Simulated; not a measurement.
# Magnetic state of hypothetical SrV2P2 from several starts

Does hypothetical SrV2P2 prefer parallel or opposed moments?

Main program and level: unnamed code; PBE; plane-wave spin-polarised DFT, collinear, default PAW files, relaxation of atoms and cell.

**1. The starting structure**

It takes space group I4/mmm (No. 139, tetragonal). Conventional cell: a = 4.173 Å, b = 4.173 Å, c = 13.095 Å, α = 90.00°, β = 90.00°, γ = 90.00°. Nearest to Sr lie 8 P at 3.46 Å. Nearest to V lie 4 P at 2.55 Å. Nearest to P lie 4 V at 2.55 Å and 4 Sr at 3.46 Å. invented: BaMn2As2 (I4/mmm) with P for As, V for Mn, Sr for Ba. Farther neighbours are not listed.

**2. A first, coarse relaxation**

Lattice and positions are set free, within the symmetry that the program keeps.

input.yaml reads:

```yaml
crystal:
  lattice:
    - [-2.08628, 2.08628, 6.547502]
    - [2.08628, -2.08628, 6.547502]
    - [2.08628, 2.08628, -6.547502]
  atoms:
    - { symbol: Sr, position: [0.0, 0.0, 0.0] }
    - { symbol: V, position: [0.75, 0.25, 0.5], spin: 1.5 }
    - { symbol: V, position: [0.25, 0.75, 0.5], spin: 1.5 }
    - { symbol: P, position: [0.63807672, 0.63807672, 0.0] }
    - { symbol: P, position: [0.36192328, 0.36192328, 0.0] }
magnetization:
  spin_polarized: true
kpoints:
  mp_grid: { grid: [8, 8, 8] }
hamiltonian:
  xc: pbe
scf:
  occupations: { method: fermi_dirac, width: 0.05 }
  lower_state_search: "off"
relax:
  adjacent_minimum: "off"
  f_tol: 0.05
  max_steps: 40
  cell: { stress_tol: 0.5 }
```

On the command line:

```console
$ dft run input.yaml --threads 2 --pin off --max-ram 5120MiB --backend cpu --events-out ev --progress --plain --runs-dir out
```

Numbers of over 12 decimals in the logs are rounded to 6 here.

The log of the run:

```text
basis.fft_grid_basis auto: the FFT boxes are laid along the combinations [[1, 0, 1], [0, 1, 1], [0, 0, 1]] of the cell's own vectors, 4.173, 4.173 and 7.182 Å long. The dense box has 30×30×50 points. Along the cell's own vectors, as sized, it would have 50×50×50, 2.78 times as many. Of the 16 symmetry operations that the crystal satisfies within crystal.symmetry.tolerance (time reversal apart; of a slab, those that k [...]
Engine: dft, aarch64-unknown-linux-gnu
Pseudopotentials: kind: paw
Pseudopotential: Sr, paw, valence charge 10, recommended cutoff 420 eV (normal), Sr.paw
Pseudopotential: V, paw, valence charge 13, recommended cutoff 420 eV (normal), V.paw
Pseudopotential: P, paw, valence charge 5, recommended cutoff 420 eV (normal), P.paw
Functional definition: PBE
  parameter kappa = 0.804
  parameter beta = 0.066725
  exchange = pbe_x(kappa = kappa, mu = beta*pi^2/3)
  correlation = pbe_c(beta = beta)
Crystal: 5 atoms, lattice volume = 113.994 Å³
Basis set: ecut = 420 eV, 2185 PW (Γ), FFT grids on a1+a3, a2+a3, a3, exchange–correlation on 60×60×100 points (8 copies of the dense FFT grid, shifted against one another)
Bands: 30, of which v1, the nominal top of the filled ones, is band 23 counted from 1 (22 counted from 0)
Symmetry: 16 space group operations
Space group: I4/mmm (ITA 139), of the structure as read, at distance tolerance 4.8e-5 Å
Magnetic group: BNS 139.531 (UNI 1191), of the structure as read, at distance tolerance 4.8e-5 Å
k-points: 59 of 512
Non-local potential: Sr, projectors of the file, l = 0: 3, l = 1: 2, l = 2: 2
Non-local potential: V, projectors of the file, l = 0: 3, l = 1: 2, l = 2: 3, l = 3: 1
Non-local potential: P, projectors of the file, l = 0: 2, l = 1: 2, l = 2: 2
PAW form: soft (Blöchl's): semilocal exchange-correlation on the pseudo side does not see the compensation charge
PAW one-centre angular grid: Sr, 110 points (default); XC on 64 Gauss nodes
PAW one-centre angular grid: V, 590 points (default); XC on 64 Gauss nodes
PAW one-centre angular grid: P, 110 points (default); XC on 64 Gauss nodes
Initial density: superposition of atomic densities (chi_scale 0.1, normalization cell, long waves kept (reshape's long-wave potential 0.06 eV rms))
Starting moments: Σ|m| = 3 μB on 2 of 5 sites
Initial wavefunctions: pseudopotential atomic-orbital guess
Functional: x = pbe(κ = 0.804, μ = 0.219515), c = pbe(β = 0.066725)
iter 1 solved again at ethr=2.83e-3 eV; its pass at ethr=3.10e-3 eV (dr2=1.30e0 eV) is discarded
SCF iter   1: F=—  HF=-10883.576197 eV  |F-HF|=—  |Δ(HF+E_count)|=         —  Δρ=3.50e-2 (↑3.50e-2 ↓2.01e-2)  dr2=1.32e0  dr2_m=5.61e-1  M=2.195 μB ∫|m|=2.375 μB  β_m=0.30  ethr=2.83e-3  ⟨swp⟩=1.0  Hψ=23340  notcnv=0
preconditioner: auto → Kerker (q_TF=auto, 2.345 Å⁻¹)  [metal: Δε(μ)=0.011 eV  Ē_g=5.151 eV  σ=0.050 eV  W_gap=0.06  n_scr=32 (ndim 8)  ℏωp=16.3 eV  f_vac=0.000  D(μ)=6.06/eV (n_scr^D=54)]
spin=Collinear: Kerker preconditioning applied to the charge; magnetization (m = ρ↑ − ρ↓) channel mixes plain (no charge-response kernel on spin).
SCF iter   2: F=—  HF=-10883.497480 eV  |F-HF|=—  |Δ(HF+E_count)|=   7.87e-2  Δρ=1.83e-2 (↑1.83e-2 ↓1.82e-2)  dr2=7.47e-1  dr2_m=2.34e-1  M=2.256 μB ∫|m|=2.461 μB  β_m=0.30  ethr=2.83e-3  ⟨swp⟩=2.4  Hψ=5025  notcnv=0  defer=4
SCF iter   3: F=—  HF=-10883.496257 eV  |F-HF|=—  |Δ(HF+E_count)|=   1.22e-3  Δρ=1.48e-2 (↑1.48e-2 ↓1.45e-2)  dr2=4.67e-1  dr2_m=1.56e-1  M=2.175 μB ∫|m|=2.391 μB  β_m=0.30  ethr=1.62e-3  ⟨swp⟩=1.7  Hψ=4608  notcnv=0  defer=17
SCF iter   4: F=—  HF=-10883.453027 eV  |F-HF|=—  |Δ(HF+E_count)|=   4.32e-2  Δρ=1.08e-2 (↑9.54e-3 ↓1.08e-2)  dr2=3.81e-2  dr2_m=1.02e-1  M=2.104 μB ∫|m|=2.331 μB  β_m=0.30  ethr=1.02e-3  ⟨swp⟩=2.9  Hψ=6327  notcnv=0  defer=23
[...]
SCF 1 converged in 21 iterations: F = -10883.532988 eV  dr2 = 3.31e-9
[...]
relax step   1: F+E_penalty+E_count = -10883.53298809 eV  Δ(F+E_penalty+E_count) = +0.000e0 eV  max|allowed force component| = 1.217e0 eV/Å  Δτ_max = 0.0000 Å  P = -13.592 GPa  Ω = 113.994 Å³  (21 SCF iters, dr2 threshold 1.00e-7 eV, accepted)
[...]
relax step   2: F+E_penalty+E_count = -10884.49892207 eV  Δ(F+E_penalty+E_count) = -9.659e-1 eV  max|allowed force component| = 1.802e-2 eV/Å  Δτ_max = 0.0270 Å  P = -6.894 GPa  Ω = 100.929 Å³  energy of the carried Pulay correction = +1.861e-3 eV  (13 SCF iters, dr2 threshold 5.00e-7 eV, accepted)
[...]
relax step   4: F+E_penalty+E_count = -10884.75271967 eV  Δ(F+E_penalty+E_count) = -2.228e-2 eV  max|allowed force component| = 7.671e-2 eV/Å  Δτ_max = 0.0231 Å  P = -0.176 GPa  Ω = 92.237 Å³  energy of the carried Pulay correction = +3.230e-3 eV  (10 SCF iters, dr2 threshold 5.00e-7 eV, accepted)
[...]
relax step   6: F+E_penalty+E_count = -10884.75092514 eV  Δ(F+E_penalty+E_count) = +3.162e-3 eV  max|allowed force component| = 1.719e-2 eV/Å  Δτ_max = 0.0000 Å  P = +0.038 GPa  Ω = 91.900 Å³  stress off target by 7.51e-2 GPa  SCF on the basis re-selected at this cell (its energy is not comparable with the rows above)  (6 SCF iters)
basis re-selected at this cell: Δ(F+E_penalty+E_count) = +3.162e-3 eV, ΔP = +0.004 GPa vs the last step (what re-selecting the basis moved, of the pressure what is left beyond the Pulay correction that the steps carried, after the strain that the cell walked since its last selection, with what the two solves' SCF thresholds leave and, on support functions, any second-order correction that the steps lacked; it is no measure of the basis error at this ecutwfc). The dense FFT grid was sized anew with the basis: this SCF ran on 27×27×48 points, the steps before it on 30×30×50, so part of this shift can come from that change (see relax.cell in the input reference). [rest of the remark cut]
SCF converged after 6 iterations
Magnetization: 0.0000 μB (23.0000 up, 23.0000 down)
Absolute magnetization: 0.0000 μB (∫|ρ↑−ρ↓|, with the PAW one-centre terms)
Spin contamination: 0.0000 ħ² per cell (⟨S²⟩ above its minimum at these occupations)
Per-site moments (μB) at R_I (Å): [(-4.0020512762127504e-8, 1.313944), (3.4003853979322334e-6, 0.991115), (3.40038539790345e-6, 0.991115), (-1.8742749670842453e-7, 0.991115), (-1.874274968340785e-7, 0.991115)]
Free energy (F): -10884.750925 eV
Harris-Foulkes:  -10884.750925 eV  (|F-HF|=7.29e-10)
Internal energy: -10884.725342 eV  (E = F + TS)
E sigma→0 (E₀):  -10884.738134 eV
Entropy (-TS):   -0.025583 eV (-5.117 meV/atom)
Fermi energy:    11.422709 eV
--- Per-component energies (eV) ---
  E_band       = -450.547497
  E_kinetic    = 1063.062829
  E_local      = -3967.160889  (includes V_loc(G=0)·N_el)
  E_nonlocal   = 178.568749
  E_hartree    = 1672.580094
  E_xc         = -559.852789
  E_vxc        = -617.871953  (∫ρ·V_xc dr)
  E_paw        = -6059.570971  (= ΣΔE_a)
  E_vpaw       = -452.308888  (= ΣTr[D̂ρ^β])
  E_aug_tail   = 0.000529  (compensation charges beyond the density's cutoff)
  E_ewald      = -3212.352894
  E_smearing   = -0.025583  (= −TS)
  E_closure    = 0.000000  (closes the sum)
  Σ components = -10884.750925   (vs F -10884.750925, Δ=0.00e0)
--- Forces (eV/Å), atoms counted from 1 ---
  atom   1  Sr     0.00000000     0.00000000    -0.00000000
  atom   2  V      0.00000000     0.00000000     0.00000000
  atom   3  V      0.00000000    -0.00000000     0.00000000
  atom   4  P      0.00000000     0.00000000    -0.01718749
  atom   5  P      0.00000000    -0.00000000     0.01718749
  max |Σ_I F_I| component: 6.94e-18 eV/Å
--- Stress (GPa, compression-positive) ---
        0.018965       0.000000       0.000000
        0.000000       0.018965      -0.000000
        0.000000       0.000000       0.075077
  P = ⅓ Tr σ = 0.0377 GPa (0.377 kbar)
--- Relaxed structure (5 steps of the walk, 5 accepted, 1 SCFs on fresh bases) ---
  F+E_penalty+E_count = -10884.75092514 eV   max|allowed force component| = 1.719e-2 eV/Å   (the final SCF, on the basis selected at the relaxed cell)
  cell:  # Å, volume = 91.9001 Å³
    - [-1.893798, 1.893798, 6.406026]
    - [1.893798, -1.893798, 6.406026]
    - [1.893798, 1.893798, -6.406026]
  atoms:
    - { symbol: Sr, position: [3.179331859955394e-19, 3.1793318599553963e-19, 0] }
    - { symbol: V, position: [0.750000, 0.25, 0.500000] }
    - { symbol: V, position: [0.25, 0.750000, 0.500000] }
    - { symbol: P, position: [0.634587, 0.634587, 0] }
    - { symbol: P, position: [0.365413, 0.365413, 0] }
```

Run time: 2 min. Hardware: 2 threads of Arm Neoverse V1, shared host; peak memory 0.59 GiB; 3.7 min of CPU time.

Step by step:

```csv
step,energy less that of the first step (eV),largest force component (eV/Å),pressure (GPa),volume (Å³)
1,0.0000,1.2174,-13.59,113.99
2,-0.9659,0.0180,-6.89,100.93
3,-1.1975,0.1179,2.92,89.14
4,-1.2197,0.0767,-0.18,92.24
5,-1.2211,0.0158,0.03,91.90
6*,-1.2179,0.0172,0.04,91.90
```

Relaxation steps marked * repeat the geometry before them on a plane-wave basis chosen anew for their cell, so energy and pressure can jump there.

The run keeps the 16 symmetry operations that it works with, so distortions that break them were not tested.

```
conventional cell, symmetrised  before   after   change
                         a (Å)   4.173   3.788   -9.2 %
                         b (Å)   4.173   3.788   -9.2 %
                         c (Å)  13.095  12.812   -2.2 %
              volume (Å³/atom)   22.80   18.38  -19.4 %
```

The atoms that moved most (Å, as changes of fractional coordinates times the final cell):

```
atom     dx     dy      dz  length
  P5  0.000  0.000   0.045   0.045
  P4  0.000  0.000  -0.045   0.045
```

The relaxation ends with a largest force component of 0.017 eV/Å and a pressure of 0.04 GPa.

**3. Relaxing the structure**

This relaxation starts from the cell in which the run before ended, with a plane-wave basis chosen for that cell.

input.yaml, the sections that differ from step 2:

```yaml
crystal:
  lattice:
    - [-1.89379812, 1.89379812, 6.40602625]
    - [1.89379812, -1.89379812, 6.40602625]
    - [1.89379812, 1.89379812, -6.40602625]
  atoms:
    - { symbol: Sr, position: [0.0, 0.0, 0.0] }
    - { symbol: V, position: [0.75, 0.25, 0.5], spin: 1.5 }
    - { symbol: V, position: [0.25, 0.75, 0.5], spin: 1.5 }
    - { symbol: P, position: [0.6345865, 0.6345865, 0.0] }
    - { symbol: P, position: [0.3654135, 0.3654135, 0.0] }
kpoints:
  mp_grid: { grid: [14, 14, 14] }
relax:
  adjacent_minimum: "off"
  f_tol: 0.01
  max_steps: 60
  cell: {}
# magnetization, hamiltonian, scf: as in step 2
```

The log of the run:

```text
[...]
Crystal: 5 atoms, lattice volume = 91.900 Å³
Basis set: ecut = 420 eV, 1817 PW (Γ), FFT grids on a1+a3, a2+a3, a3, exchange–correlation on 54×54×96 points (8 copies of the dense FFT grid, shifted against one another)
Bands: 30, of which v1, the nominal top of the filled ones, is band 23 counted from 1 (22 counted from 0)
Symmetry: 16 space group operations
[...]
k-points: 244 of 2744
[...]
Starting moments: Σ|m| = 3 μB on 2 of 5 sites
[...]
SCF iter   1: F=—  HF=-10884.714078 eV  |F-HF|=—  |Δ(HF+E_count)|=         —  Δρ=5.99e-2 (↑5.99e-2 ↓3.27e-2)  dr2=1.79e0  dr2_m=1.51e0  M=1.189 μB ∫|m|=1.413 μB  β_m=0.30  ethr=3.10e-3  ⟨swp⟩=9.1  Hψ=78961  notcnv=0
[...]
SCF iter  19: F=-10884.750580 eV  HF=-10884.750580 eV  |F-HF|=1.35e-10  |Δ(HF+E_count)|=  5.22e-10  Δρ=2.08e-7 (↑1.38e-7 ↓2.08e-7)  dr2=1.52e-10  dr2_m=3.37e-12  M=-0.000 μB ∫|m|=0.000 μB  ethr=1.00e-12  ⟨swp⟩=1.0  Hψ=43174  notcnv=0
[...]
SCF 1 converged in 19 iterations: F = -10884.750580 eV  dr2 = 1.52e-10
[...]
relax step   1: F+E_penalty+E_count = -10884.75057961 eV  Δ(F+E_penalty+E_count) = +0.000e0 eV  max|allowed force component| = 1.598e-2 eV/Å  Δτ_max = 0.0000 Å  P = +0.028 GPa  Ω = 91.900 Å³  (19 SCF iters, dr2 threshold 1.00e-7 eV, accepted)
[...]
relax step   2: F+E_penalty+E_count = -10884.75060495 eV  Δ(F+E_penalty+E_count) = -2.535e-5 eV  max|allowed force component| = 1.256e-3 eV/Å  Δτ_max = 0.0015 Å  P = +0.028 GPa  Ω = 91.857 Å³  energy of the carried Pulay correction = +8.801e-6 eV  (7 SCF iters, dr2 threshold 1.60e-8 eV, accepted)
[...]
relax step   3: F+E_penalty+E_count = -10884.75059557 eV  Δ(F+E_penalty+E_count) = +9.379e-6 eV  max|allowed force component| = 1.267e-3 eV/Å  Δτ_max = 0.0000 Å  P = +0.028 GPa  Ω = 91.857 Å³  stress off target by 3.85e-2 GPa  SCF on the basis re-selected at this cell (its energy is not comparable with the rows above)  (6 SCF iters)
[...]
SCF converged after 6 iterations
Magnetization: 0.0000 μB (23.0000 up, 23.0000 down)
Absolute magnetization: 0.0000 μB (∫|ρ↑−ρ↓|, with the PAW one-centre terms)
[...]
Per-site moments (μB) at R_I (Å): [(-2.0708335573969715e-8, 1.313418), (9.02004769127849e-7, 0.991328), (9.020047692233497e-7, 0.991328), (-4.928065128666713e-8, 0.991328), (-4.928065133819125e-8, 0.991328)]
Free energy (F): -10884.750596 eV
[...]
Internal energy: -10884.725936 eV  (E = F + TS)
E sigma→0 (E₀):  -10884.738266 eV
Entropy (-TS):   -0.024659 eV (-4.932 meV/atom)
Fermi energy:    11.432835 eV
[...]
--- Forces (eV/Å), atoms counted from 1 ---
  atom   1  Sr     0.00000000     0.00000000     0.00000000
  atom   2  V     -0.00000000     0.00000000     0.00000000
  atom   3  V     -0.00000000     0.00000000     0.00000000
  atom   4  P      0.00000000     0.00000000    -0.00126675
  atom   5  P      0.00000000    -0.00000000     0.00126675
  max |Σ_I F_I| component: 4.77e-18 eV/Å
--- Stress (GPa, compression-positive) ---
        0.022935      -0.000000       0.000000
       -0.000000       0.022935      -0.000000
        0.000000      -0.000000       0.038494
  P = ⅓ Tr σ = 0.0281 GPa (0.281 kbar)
--- Relaxed structure (2 steps of the walk, 2 accepted, 1 SCFs on fresh bases) ---
[...]
cell:  # Å, volume = 91.8570 Å³
    - [-1.893680, 1.893680, 6.403826]
    - [1.893680, -1.893680, 6.403826]
    - [1.893680, 1.893680, -6.403826]
  atoms:
    - { symbol: Sr, position: [0, 0, 0] }
    - { symbol: V, position: [0.75, 0.250000, 0.500000] }
    - { symbol: V, position: [0.250000, 0.75, 0.500000] }
    - { symbol: P, position: [0.634469, 0.634469, 0] }
    - { symbol: P, position: [0.365531, 0.365531, 0] }
```

It took 3.1 min on 2 threads; peak memory 1.1 GiB; 5.9 min of CPU time.

Little changed from the start: no atom moved by 0.005 Å and no cell edge by 0.1 %.

**4. Run 1 (ferro ++)**

The density is converged from the given moments; the state reached depends on that start.

All moments start parallel, the simplest order.

input.yaml, the sections that differ from step 3:

```yaml
crystal:
  lattice:
    - [-1.89367956, 1.89367956, 6.40382592]
    - [1.89367956, -1.89367956, 6.40382592]
    - [1.89367956, 1.89367956, -6.40382592]
  atoms:
    - { symbol: Sr, position: [0.0, 0.0, 0.0] }
    - { symbol: V, position: [0.75, 0.25, 0.5], spin: 1.5 }
    - { symbol: V, position: [0.25, 0.75, 0.5], spin: 1.5 }
    - { symbol: P, position: [0.63446927, 0.63446927, 0.0] }
    - { symbol: P, position: [0.36553073, 0.36553073, 0.0] }
checkpoint:
  write: ground.run
  compress: false
  write_wavefunctions: false
  write_every: 100000
# magnetization, kpoints, hamiltonian, scf: as in step 3
# relax: removed
```

The log of the run:

```text
[...]
Crystal: 5 atoms, lattice volume = 91.857 Å³
Basis set: ecut = 420 eV, 1817 PW (Γ), FFT grids on a1+a3, a2+a3, a3
Bands: 30, of which v1, the nominal top of the filled ones, is band 23 counted from 1 (22 counted from 0)
Symmetry: 16 space group operations
[...]
k-points: 244 of 2744
[...]
Starting moments: Σ|m| = 3 μB on 2 of 5 sites
[...]
SCF iter   1: F=—  HF=-10884.713680 eV  |F-HF|=—  |Δ(HF+E_count)|=         —  Δρ=6.00e-2 (↑6.00e-2 ↓3.27e-2)  dr2=1.79e0  dr2_m=1.51e0  M=1.187 μB ∫|m|=1.412 μB  β_m=0.30  ethr=3.10e-3  ⟨swp⟩=9.1  Hψ=78970  notcnv=0
[...]
SCF iter  19: F=-10884.750592 eV  HF=-10884.750592 eV  |F-HF|=1.29e-10  |Δ(HF+E_count)|=  5.38e-10  Δρ=2.09e-7 (↑1.30e-7 ↓2.09e-7)  dr2=1.48e-10  dr2_m=3.55e-12  M=-0.000 μB ∫|m|=0.000 μB  ethr=1.00e-12  ⟨swp⟩=1.0  Hψ=42094  notcnv=0
[...]
SCF 1 converged in 19 iterations: F = -10884.750592 eV  dr2 = 1.48e-10
[...]
SCF converged after 19 iterations
Magnetization: -0.0000 μB (23.0000 up, 23.0000 down)
Absolute magnetization: 0.0000 μB (∫|ρ↑−ρ↓|, with the PAW one-centre terms)
[...]
Per-site moments (μB) at R_I (Å): [(4.559786982725616e-8, 1.313418), (-1.3480423364658782e-6, 0.991328), (-1.3480423364356027e-6, 0.991328), (7.707386584423498e-8, 0.991328), (7.707386581282555e-8, 0.991328)]
Free energy (F): -10884.750592 eV
[...]
Internal energy: -10884.725933 eV  (E = F + TS)
E sigma→0 (E₀):  -10884.738262 eV
Entropy (-TS):   -0.024659 eV (-4.932 meV/atom)
Fermi energy:    11.432838 eV
[...]
```

Elapsed: 92 s, on 2 threads; peak memory 1 GiB.

Reading the cycles: dr2 is the Hartree energy of the density residual (eV), the measure of convergence; HF is the Harris–Foulkes estimate of the energy, which meets the free energy F at convergence.

The site moment vanishes on all atoms.

The run ends non-magnetic by the rule used here (no moment over 0.15 μB; the largest is 0.000).

[end of part 1 of 2]

[Logs and program files are shortened in this print: banners, set-up blocks, solver, clock and traceback lines can be left out without a mark of their own.]

[Logs are printed without paths, hosts, clocks, repeated set-up lines and the standing remarks that a program may print on its own settings, such as how far it seeks lower states.]

[Hosts, paths, dates, database ids (printed as entryN), source tags and the programs' standing remarks are cut or masked in the printed files.]

[Where a cell is said to come from a database of computed structures, the database is the Materials Project.]
